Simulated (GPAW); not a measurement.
# MoS2: what the settings do to the optical spectrum

Settings are changed, step by step, from a base run on MoS2. The cell comes from an older database entry, whose edges can differ from later determinations, mostly by under a per cent.

Calculated with GPAW 26.7.0; DFT, PBE, plane-wave PAW (GPAW data sets), scalar-relativistic, RPA, optical limit.

The database entry behind the starting cell differs from later determinations by our own check (about 0.3 % long), so it need not match the best structure at ambient conditions.

## Step 1: The structure

The structure is hexagonal, space group P6_3/mmc (No. 194). The conventional cell has a = 3.169 Å, b = 3.169 Å, c = 12.324 Å, α = 90.00°, β = 90.00°, γ = 120.00°. Nearest to Mo lie 6 S at 2.41 Å. S has 3 Mo at 2.41 Å nearest. Farther neighbours and most contacts between anions are not listed.

Coordinates:

```xyz
6
Lattice="3.1690 0.0000 0.0000 -1.5845 2.7444 0.0000 0.0000 0.0000 12.3240" Properties=species:S:1:pos:R:3 pbc="T T T"
Mo    1.5845    0.9148    9.2430
Mo    0.0000    1.8296    3.0810
S     1.5845    0.9148    4.6461
S     0.0000    1.8296   10.8081
S     1.5845    0.9148    1.5159
S     0.0000    1.8296    7.6779
```

## Step 2: Dielectric function, RPA

Transitions between filled and empty bands, summed over the zone, give the optical response, so mesh, band count and broadening shape it.

The induced potential is part of this response.

The input, df.py:

```python
from gpaw.response.df import DielectricFunction

df = DielectricFunction('full.gpw', frequencies={'type': 'nonlinear', 'domega0': 0.03, 'omega2': 8},
                        ecut=70,
                        eta=0.12,
                        nbands=83,
                        txt='df.txt')
for direction in ['x', 'z']:
    df.get_dielectric_function(xc='RPA', direction=direction, filename=f'df_{direction}.csv')
```

On the command line:

```console
OMP_NUM_THREADS=1 python df.py
```

Numbers of over 12 decimals in the logs are rounded to 6 here.

Log:

```text
Using integrator: PointIntegrator
NonLinearFrequencyDescriptor(from 0.000 to 91.912 eV, 533 points)
Nonperiodic BCs:  [False False False]
Using integrator: PointIntegrator
NonLinearFrequencyDescriptor(from 0.000 to 91.912 eV, 533 points)
Nonperiodic BCs:  [False False False]

Calculating chi0 body with:
    Ground state adapter containing:
    Number of spins: 1
    Number of kpoints: 432
    Number of irreducible kpoints: 50
    Number of completely occupied states: 26
    Number of partially occupied states: 26

    Linear response parametrization:
    q_c: [0.0, 0.0, 0.0]
[...]
Calculating chi0 optical extensions with:
    Ground state adapter containing:
    Number of spins: 1
    Number of kpoints: 432
    Number of irreducible kpoints: 50
    Number of completely occupied states: 26
    Number of partially occupied states: 26

    Linear response parametrization:
    Number of frequency points: 533
    Planewave cutoff: 70.0
    Number of bands: 83
    Number of planewaves: 149
    Broadening (eta): 0.12
Integrating chi0 head and wings.

Symmetries of q_c:
    Direct symmetries (Uq -> q): 12
    Indirect symmetries (TUq -> q): 0
In total 12 allowed symmetries.

50 groups of equivalent kpoints. 88.425926% reduction.

Integral kind: spectral function wings
```

Run time: 94 s. Hardware: 1 thread of Arm Neoverse V1, shared host; peak memory 0.82 GiB.

This step gave:

| Property | Result |
| --- | --- |
| electronic dielectric constant ε∞, mean over x, y and z (by symmetry where fewer were run) | 11.05 |
| main peak of Im epsilon, first axis | 2.999 eV |

The Im ε has structure finer than the step of the table below, so its rows give means over 0.5 eV, whole bins alone (the curve runs from 0 to 14.0 eV). Peaks (eV: height): E ∥ x 3.02: 23.1; E ∥ z 2.47: 4.79, 7.61: 4.46, 9.62: 7.43.

Values under the direct gap are tails of Lorentzian lines. The Im ε by photon energy; means over each step:

```csv
photon energy (eV),E ∥ x,E ∥ z
0.5,0.154,0.0305
1.0,0.413,0.0737
1.5,1.72,0.167
2.0,5.70,0.650
2.5,14.6,3.99
3.0,21.9,3.78
3.5,15.2,2.98
4.0,14.0,2.96
4.5,12.1,2.50
5.0,9.70,2.32
5.5,8.76,2.46
6.0,6.53,2.70
6.5,5.59,2.61
7.0,4.63,3.15
7.5,3.77,3.99
8.0,2.72,3.53
8.5,1.97,3.01
9.0,2.51,4.10
9.5,3.07,6.84
10.0,3.91,7.09
10.5,4.03,6.50
11.0,3.95,5.65
11.5,3.41,5.58
12.0,2.83,4.51
12.5,2.40,3.58
13.0,2.40,2.87
13.5,1.87,1.89
```

## Step 3: Scissors of 0.25 eV

A scissors shift moves all empty bands up rigidly, as a cheap stand-in for the quasiparticle correction.

df.py, as its differences from that of step 2:

```diff
@@ -6,2 +6,3 @@
                         nbands=83,
+                        eshift=0.25,
                         txt='df.txt')
```

On the command line:

```console
OMP_NUM_THREADS=1 python df.py
```

Log:

```text
Using integrator: PointIntegrator
NonLinearFrequencyDescriptor(from 0.000 to 91.912 eV, 533 points)
Nonperiodic BCs:  [False False False]
Using integrator: PointIntegrator
NonLinearFrequencyDescriptor(from 0.000 to 91.912 eV, 533 points)
Nonperiodic BCs:  [False False False]

Calculating chi0 body with:
    Ground state adapter containing:
    Number of spins: 1
    Number of kpoints: 432
    Number of irreducible kpoints: 50
    Number of completely occupied states: 26
    Number of partially occupied states: 26

    Linear response parametrization:
    q_c: [0.0, 0.0, 0.0]
[...]
Calculating chi0 optical extensions with:
    Ground state adapter containing:
    Number of spins: 1
    Number of kpoints: 432
    Number of irreducible kpoints: 50
    Number of completely occupied states: 26
    Number of partially occupied states: 26

    Linear response parametrization:
    Number of frequency points: 533
    Planewave cutoff: 70.0
    Number of bands: 83
    Number of planewaves: 149
    Broadening (eta): 0.12
Integrating chi0 head and wings.

Symmetries of q_c:
    Direct symmetries (Uq -> q): 12
    Indirect symmetries (TUq -> q): 0
In total 12 allowed symmetries.

50 groups of equivalent kpoints. 88.425926% reduction.

Integral kind: spectral function wings
```

Elapsed: 92 s, on 1 thread; peak memory 0.82 GiB.

This step gave:

| Quantity | Value |
| --- | --- |
| electronic dielectric constant ε∞, mean over x, y and z (by symmetry where fewer were run) | 10.45 |
| main peak of Im epsilon, first axis | 3.250 eV |

The runs together, line E ∥ x. Im ε, E ∥ x against photon energy; read off at these points:

```csv
photon energy (eV),base run,scissors of 0.25 eV
0.00,0,0
0.50,0.151,0.115
1.00,0.395,0.280
1.50,1.42,0.674
2.00,4.99,3.43
2.50,14.9,9.48
3.00,23.1,20.8
3.26,18.9,23.2
3.50,14.4,19.3
4.00,14.5,13.5
4.50,11.8,13.8
5.00,9.20,11.0
5.50,8.97,9.43
6.00,6.50,7.37
6.50,5.76,5.86
7.00,4.48,5.07
7.50,3.71,4.23
8.00,2.64,3.53
8.50,1.88,2.06
9.00,2.38,2.12
9.50,2.81,3.12
10.00,3.91,3.69
10.50,4.07,3.90
10.59,4.19,3.98
11.00,3.88,3.95
11.50,3.37,4.12
12.00,2.88,2.76
12.50,2.34,2.69
13.00,2.48,2.35
13.50,1.78,2.23
```

ε∞ goes from 11.0 to 10.5 and the main peak goes from 3.00 to 3.25 eV, at about the same cost.

## Step 4: Scissors of 0.5 eV

The gap is opened by hand; the transitions move up and the static response falls.

df.py, as its differences from that of step 3:

```diff
@@ -6,3 +6,3 @@
                         nbands=83,
-                        eshift=0.25,
+                        eshift=0.5,
                         txt='df.txt')
```

On the command line:

```console
OMP_NUM_THREADS=1 python df.py
```

Log:

```text
Using integrator: PointIntegrator
NonLinearFrequencyDescriptor(from 0.000 to 91.912 eV, 533 points)
Nonperiodic BCs:  [False False False]
Using integrator: PointIntegrator
NonLinearFrequencyDescriptor(from 0.000 to 91.912 eV, 533 points)
Nonperiodic BCs:  [False False False]

Calculating chi0 body with:
    Ground state adapter containing:
    Number of spins: 1
    Number of kpoints: 432
    Number of irreducible kpoints: 50
    Number of completely occupied states: 26
    Number of partially occupied states: 26

    Linear response parametrization:
    q_c: [0.0, 0.0, 0.0]
[...]
Calculating chi0 optical extensions with:
    Ground state adapter containing:
    Number of spins: 1
    Number of kpoints: 432
    Number of irreducible kpoints: 50
    Number of completely occupied states: 26
    Number of partially occupied states: 26

    Linear response parametrization:
    Number of frequency points: 533
    Planewave cutoff: 70.0
    Number of bands: 83
    Number of planewaves: 149
    Broadening (eta): 0.12
Integrating chi0 head and wings.

Symmetries of q_c:
    Direct symmetries (Uq -> q): 12
    Indirect symmetries (TUq -> q): 0
In total 12 allowed symmetries.

50 groups of equivalent kpoints. 88.425926% reduction.

Integral kind: spectral function wings
```

The job ended after 92 s (1 thread; peak memory 0.82 GiB).

This step gave:

* electronic dielectric constant ε∞, mean over x, y and z (by symmetry where fewer were run): 9.932
* main peak of Im epsilon, first axis: 3.500 eV

The runs together, line E ∥ x. Table of Im ε, E ∥ x by photon energy; read off at these points:

```csv
photon energy (eV),base run,scissors of 0.5 eV
0.000,0,0
0.250,0.0714,0.0435
0.500,0.151,0.0903
0.750,0.251,0.144
1.000,0.395,0.211
1.250,0.652,0.301
1.500,1.42,0.438
1.750,3.41,0.691
2.000,4.99,1.45
2.250,9.46,3.44
2.500,14.9,5.04
2.750,20.7,9.51
3.000,23.1,15.0
3.250,19.2,20.8
3.500,14.4,23.2
3.750,13.5,19.3
4.000,14.5,14.5
4.250,13.8,13.6
4.500,11.8,14.5
4.750,11.0,13.8
5.000,9.20,11.8
5.250,9.42,11.0
5.500,8.97,9.23
5.750,7.36,9.44
6.000,6.50,8.99
6.250,5.86,7.38
6.500,5.76,6.50
6.750,5.07,5.87
7.000,4.48,5.76
7.250,4.22,5.08
7.500,3.71,4.48
7.750,3.53,4.24
8.000,2.64,3.72
8.250,2.06,3.53
8.500,1.88,2.64
8.750,2.12,2.06
9.000,2.38,1.89
9.250,3.12,2.13
9.500,2.81,2.40
9.750,3.70,3.13
10.000,3.91,2.82
10.250,3.89,3.69
10.500,4.07,3.91
10.591,4.19,4.00
10.750,3.96,3.89
11.000,3.88,4.08
11.250,4.12,3.96
11.500,3.37,3.88
11.750,2.76,4.11
12.000,2.88,3.37
12.250,2.68,2.76
12.500,2.34,2.88
12.750,2.35,2.69
13.000,2.48,2.34
13.250,2.23,2.35
13.500,1.78,2.48
13.750,1.83,2.22
```

ε∞ goes from 11.0 to 9.93 and the main peak goes from 3.00 to 3.50 eV, at about the same cost.

## Step 5: Scissors of 0.75 eV

df.py, as its differences from that of step 4:

```diff
@@ -6,3 +6,3 @@
                         nbands=83,
-                        eshift=0.5,
+                        eshift=0.75,
                         txt='df.txt')
```

On the command line:

```console
OMP_NUM_THREADS=1 python df.py
```

Log:

```text
Using integrator: PointIntegrator
NonLinearFrequencyDescriptor(from 0.000 to 91.912 eV, 533 points)
Nonperiodic BCs:  [False False False]
Using integrator: PointIntegrator
NonLinearFrequencyDescriptor(from 0.000 to 91.912 eV, 533 points)
Nonperiodic BCs:  [False False False]

Calculating chi0 body with:
    Ground state adapter containing:
    Number of spins: 1
    Number of kpoints: 432
    Number of irreducible kpoints: 50
    Number of completely occupied states: 26
    Number of partially occupied states: 26

    Linear response parametrization:
    q_c: [0.0, 0.0, 0.0]
[...]
Calculating chi0 optical extensions with:
    Ground state adapter containing:
    Number of spins: 1
    Number of kpoints: 432
    Number of irreducible kpoints: 50
    Number of completely occupied states: 26
    Number of partially occupied states: 26

    Linear response parametrization:
    Number of frequency points: 533
    Planewave cutoff: 70.0
    Number of bands: 83
    Number of planewaves: 149
    Broadening (eta): 0.12
Integrating chi0 head and wings.

Symmetries of q_c:
    Direct symmetries (Uq -> q): 12
    Indirect symmetries (TUq -> q): 0
In total 12 allowed symmetries.

50 groups of equivalent kpoints. 88.425926% reduction.

Integral kind: spectral function wings
```

Wall time 92 s (1 thread); peak memory 0.82 GiB.

Read-outs, printed or worked out from the files:

```
electronic dielectric constant ε∞, mean over x, y and z (by symmetry where fewer were run) : 9.475
main peak of Im epsilon, first axis                                                        : 3.751 eV
```

The runs together, line E ∥ x. Table of Im ε, E ∥ x by photon energy; read off at these points:

```csv
photon energy (eV),base run,scissors of 0.75 eV
0.00,0,0
0.50,0.151,0.0725
1.00,0.395,0.165
1.50,1.42,0.317
2.00,4.99,0.703
2.50,14.9,3.46
3.00,23.1,9.53
3.50,14.4,20.9
3.76,13.5,23.3
4.00,14.5,19.3
4.50,11.8,13.6
5.00,9.20,13.9
5.50,8.97,11.0
6.00,6.50,9.44
6.50,5.76,7.38
7.00,4.48,5.87
7.50,3.71,5.08
8.00,2.64,4.24
8.50,1.88,3.53
9.00,2.38,2.07
9.50,2.81,2.13
10.00,3.91,3.12
10.50,4.07,3.69
10.59,4.19,3.89
11.00,3.88,3.91
11.50,3.37,3.97
12.00,2.88,4.12
12.50,2.34,2.76
13.00,2.48,2.70
13.50,1.78,2.36
```

ε∞ goes from 11.0 to 9.48 and the main peak goes from 3.00 to 3.75 eV, at about the same cost.

## Step 6: Scissors of 1 eV

df.py, as its differences from that of step 5:

```diff
@@ -6,3 +6,3 @@
                         nbands=83,
-                        eshift=0.75,
+                        eshift=1,
                         txt='df.txt')
```

On the command line:

```console
OMP_NUM_THREADS=1 python df.py
```

Log:

```text
Using integrator: PointIntegrator
NonLinearFrequencyDescriptor(from 0.000 to 91.912 eV, 533 points)
Nonperiodic BCs:  [False False False]
Using integrator: PointIntegrator
NonLinearFrequencyDescriptor(from 0.000 to 91.912 eV, 533 points)
Nonperiodic BCs:  [False False False]

Calculating chi0 body with:
    Ground state adapter containing:
    Number of spins: 1
    Number of kpoints: 432
    Number of irreducible kpoints: 50
    Number of completely occupied states: 26
    Number of partially occupied states: 26

    Linear response parametrization:
    q_c: [0.0, 0.0, 0.0]
[...]
Calculating chi0 optical extensions with:
    Ground state adapter containing:
    Number of spins: 1
    Number of kpoints: 432
    Number of irreducible kpoints: 50
    Number of completely occupied states: 26
    Number of partially occupied states: 26

    Linear response parametrization:
    Number of frequency points: 533
    Planewave cutoff: 70.0
    Number of bands: 83
    Number of planewaves: 149
    Broadening (eta): 0.12
Integrating chi0 head and wings.

Symmetries of q_c:
    Direct symmetries (Uq -> q): 12
    Indirect symmetries (TUq -> q): 0
In total 12 allowed symmetries.

50 groups of equivalent kpoints. 88.425926% reduction.

Integral kind: spectral function wings
```

Wall time 92 s (1 thread); peak memory 0.82 GiB.

Numbers from this step:

```
electronic dielectric constant ε∞, mean over x, y and z (by symmetry where fewer were run) : 9.071
main peak of Im epsilon, first axis                                                        : 4.001 eV
```

The runs together, line E ∥ x. The Im ε, E ∥ x by photon energy; read off at these points:

```csv
photon energy (eV),base run,scissors of 1 eV
0.00,0,0
0.50,0.151,0.0594
1.00,0.395,0.132
1.50,1.42,0.242
2.00,4.99,0.462
2.50,14.9,1.47
3.00,23.1,5.07
3.50,14.4,15.1
4.00,14.5,23.3
4.50,11.8,14.6
5.00,9.20,14.5
5.50,8.97,11.9
6.00,6.50,9.25
6.50,5.76,9.01
7.00,4.48,6.52
7.50,3.71,5.78
8.00,2.64,4.51
8.50,1.88,3.73
9.00,2.38,2.65
9.50,2.81,1.89
10.00,3.91,2.40
10.50,4.07,2.83
10.59,4.19,3.09
11.00,3.88,3.92
11.50,3.37,4.08
12.00,2.88,3.90
12.50,2.34,3.38
13.00,2.48,2.88
13.50,1.78,2.35
```

ε∞ goes from 11.0 to 9.07 and the main peak goes from 3.00 to 4.00 eV, at about the same cost.

## Step 7: Scissors of 1.5 eV

df.py, as its differences from that of step 6:

```diff
@@ -6,3 +6,3 @@
                         nbands=83,
-                        eshift=1,
+                        eshift=1.5,
                         txt='df.txt')
```

On the command line:

```console
OMP_NUM_THREADS=1 python df.py
```

Log:

```text
Using integrator: PointIntegrator
NonLinearFrequencyDescriptor(from 0.000 to 91.912 eV, 533 points)
Nonperiodic BCs:  [False False False]
Using integrator: PointIntegrator
NonLinearFrequencyDescriptor(from 0.000 to 91.912 eV, 533 points)
Nonperiodic BCs:  [False False False]

Calculating chi0 body with:
    Ground state adapter containing:
    Number of spins: 1
    Number of kpoints: 432
    Number of irreducible kpoints: 50
    Number of completely occupied states: 26
    Number of partially occupied states: 26

    Linear response parametrization:
    q_c: [0.0, 0.0, 0.0]
[...]
Calculating chi0 optical extensions with:
    Ground state adapter containing:
    Number of spins: 1
    Number of kpoints: 432
    Number of irreducible kpoints: 50
    Number of completely occupied states: 26
    Number of partially occupied states: 26

    Linear response parametrization:
    Number of frequency points: 533
    Planewave cutoff: 70.0
    Number of bands: 83
    Number of planewaves: 149
    Broadening (eta): 0.12
Integrating chi0 head and wings.

Symmetries of q_c:
    Direct symmetries (Uq -> q): 12
    Indirect symmetries (TUq -> q): 0
In total 12 allowed symmetries.

50 groups of equivalent kpoints. 88.425926% reduction.

Integral kind: spectral function wings
```

The job ended after 92 s (1 thread; peak memory 0.82 GiB).

Numbers from this step:

* electronic dielectric constant ε∞, mean over x, y and z (by symmetry where fewer were run): 8.383
* main peak of Im epsilon, first axis: 4.502 eV

The runs together, line E ∥ x. Im ε, E ∥ x against photon energy; read off at these points:

```csv
photon energy (eV),base run,scissors of 1.5 eV
0.00,0,0
0.50,0.151,0.0416
1.00,0.395,0.0900
1.50,1.42,0.155
2.00,4.99,0.260
2.50,14.9,0.477
3.00,23.1,1.49
3.50,14.4,5.09
4.00,14.5,15.0
4.50,11.8,23.4
5.00,9.20,14.7
5.50,8.97,14.6
6.00,6.50,11.9
6.50,5.76,9.25
7.00,4.48,9.01
7.50,3.71,6.52
8.00,2.64,5.78
8.50,1.88,4.51
9.00,2.38,3.73
9.50,2.81,2.66
10.00,3.91,1.90
10.50,4.07,2.40
10.59,4.19,2.58
11.00,3.88,2.83
11.50,3.37,3.92
12.00,2.88,4.09
12.50,2.34,3.88
13.00,2.48,3.39
13.50,1.78,2.89
```

ε∞ goes from 11.0 to 8.38 and the main peak goes from 3.00 to 4.50 eV, at about the same cost.

## Step 8: Cost and result

Times are for 1 thread of Arm Neoverse V1, shared host. The series side by side:

```csv
no.,run,"electronic dielectric constant ε∞, mean over x, y and z (by symmetry where fewer were run)","main peak of Im epsilon, first axis (eV)",time,memory (GiB)
1,"dielectric function, RPA",11.05,2.999,94 s,0.82
2,scissors of 0.25 eV,10.45,3.250,92 s,0.82
3,scissors of 0.5 eV,9.932,3.500,92 s,0.82
4,scissors of 0.75 eV,9.475,3.751,92 s,0.82
5,scissors of 1 eV,9.071,4.001,92 s,0.82
6,scissors of 1.5 eV,8.383,4.502,92 s,0.82
```

## Step 9: Results

```
electronic dielectric constant ε∞, mean over x, y and z (by symmetry where fewer were run) (RPA) : 11.0
main peak of Im epsilon, first axis                                                              : 3.00 eV
```

**Reading.** ε∞ moves most in “scissors of 1.5 eV” (-24 %), “scissors of 1 eV” (-18 %) and “scissors of 0.75 eV” (-14 %). Local fields change the static value along x from 14.62 to 13.63 (-7 %). Across the runs of step 8 the electronic dielectric constant ε∞, mean over x, y and z (by symmetry where fewer were run) runs from 8.38 (scissors of 1.5 eV) to 11.0 (dielectric function, RPA). Excitons and phonon-assisted transitions are missing; PBE gaps are as a rule too small, which pulls the onset down and ε∞ up. The sum runs over mesh points, so small or evenly spaced maxima can still be ripples of the mesh. In this version of GPAW the matrix elements of the optical limit are incomplete, which can lower ε − 1 by up to a tenth where first-row anions or d states rule, and shift it by more in d metals.

[Machine, clock and banner lines and Python warnings are left out of the logs.]

[Logs are printed without paths, hosts, clocks, repeated set-up lines and the standing remarks that a program may print on its own settings, such as how far it seeks lower states.]

[Hosts, paths, dates, database ids (printed as entryN), source tags and the programs' standing remarks are cut or masked in the printed files.]
